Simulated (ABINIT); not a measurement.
SiC (P6_3mc), treated twice.

```xyz
12
Lattice="3.0766 0.0000 0.0000 -1.5383 2.6644 0.0000 0.0000 0.0000 15.0981" Properties=species:S:1:pos:R:3 pbc="T T T"
Si    0.0000    1.7763   12.5765
Si    1.5383    0.8881    5.0275
Si    1.5383    0.8881   10.0629
Si    0.0000    1.7763    2.5138
Si    0.0000    0.0000    7.5450
Si    0.0000    0.0000   15.0940
C     0.0000    0.0000   13.2013
C     0.0000    0.0000    5.6522
C     0.0000    1.7763   10.6894
C     1.5383    0.8881    3.1404
C     1.5383    0.8881    8.1759
C     0.0000    1.7763    0.6269
```

The cell and positions are those that the Materials Project relaxed with its own functionals (PBE, PBE+U or r2SCAN), kept fixed.

The first (ABINIT, G0W0 on PBE, norm-conserving files, 3×3×1 mesh, 213 bands, screening to 130.6 eV, Godby-Needs plasmon pole) moved the gap on the mesh from 2.83 eV to 3.47 eV.

What gap does the second give (ABINIT, evGW0 on PBE, norm-conserving files, 3×3×1 mesh, 213 bands, screening to 130.6 eV, Godby-Needs plasmon pole, carried to self-consistency)?

3.54 eV, that is +0.07 eV from the first. Updating the levels in G widens the gap a little.

A denser mesh or path gives a starting gap of 2.02 eV: the GW mesh misses a band edge, so its gaps are not the fundamental one.

The 3×3×1 mesh is coarse for this cell, which bears on the long-range parts of exchange and screening.

Wall times in the study that this comes from, which may hold more runs than are used here (ABINIT, PBE, SiC, 12 atoms, cutoff 37 Ha), on shared hosts:

| run | k-mesh | bands | screening cutoff | frequencies | hardware | runs | wall time |
| --- | --- | --- | --- | --- | --- | --- | --- |
| SCF | 6×6×2 | – | – | – | 8 MPI ranks of Arm Neoverse V2 | 1 | 26 s |
| states at fixed density | 3×3×1 | 233 | – | – | 3 MPI ranks × 2 threads of Arm Neoverse V2 | 1 | 61 s |
| screening | 3×3×1 | 213 | 4.8 Ha | plasmon pole | 8 MPI ranks of Arm Neoverse V2 | 1 | 29 s |
| G0W0 self-energy | 3×3×1 | 213 | 4.8 Ha | plasmon pole | 8 MPI ranks of Arm Neoverse V2 | 1 | 11 s |
| evGW0 self-energy, one cycle | 3×3×1 | 213 | 4.8 Ha | plasmon pole | 8 MPI ranks of Arm Neoverse V2 | 3 | 89 to 90 s each |

Each time is that of one step. Some steps read the files of earlier runs, which need not all be listed here.

[Paths, hosts, dates, memory and timing lines, banners, echoed tables and standing remarks are left out of the program output.]

[Logs are printed without paths, hosts, clocks, repeated set-up lines and the standing remarks that a program may print on its own settings, such as how far it seeks lower states.]

[Runs of the session that timed out or met a known fault of the program may be left out.]

[Hosts, paths, dates, database ids (printed as entryN), source tags and the programs' standing remarks are cut or masked in the printed files.]

[G0W0 gaps are taken among the corrected bands and points alone; a level outside them can change the order at an edge.]

[Where the unnamed code stands beside ABINIT at settings called matched, ABINIT's density can come from a denser mesh and the files from another edition; pairs whose starting gaps differed by over 0.03 eV were left out, so agreement reads better than it is.]
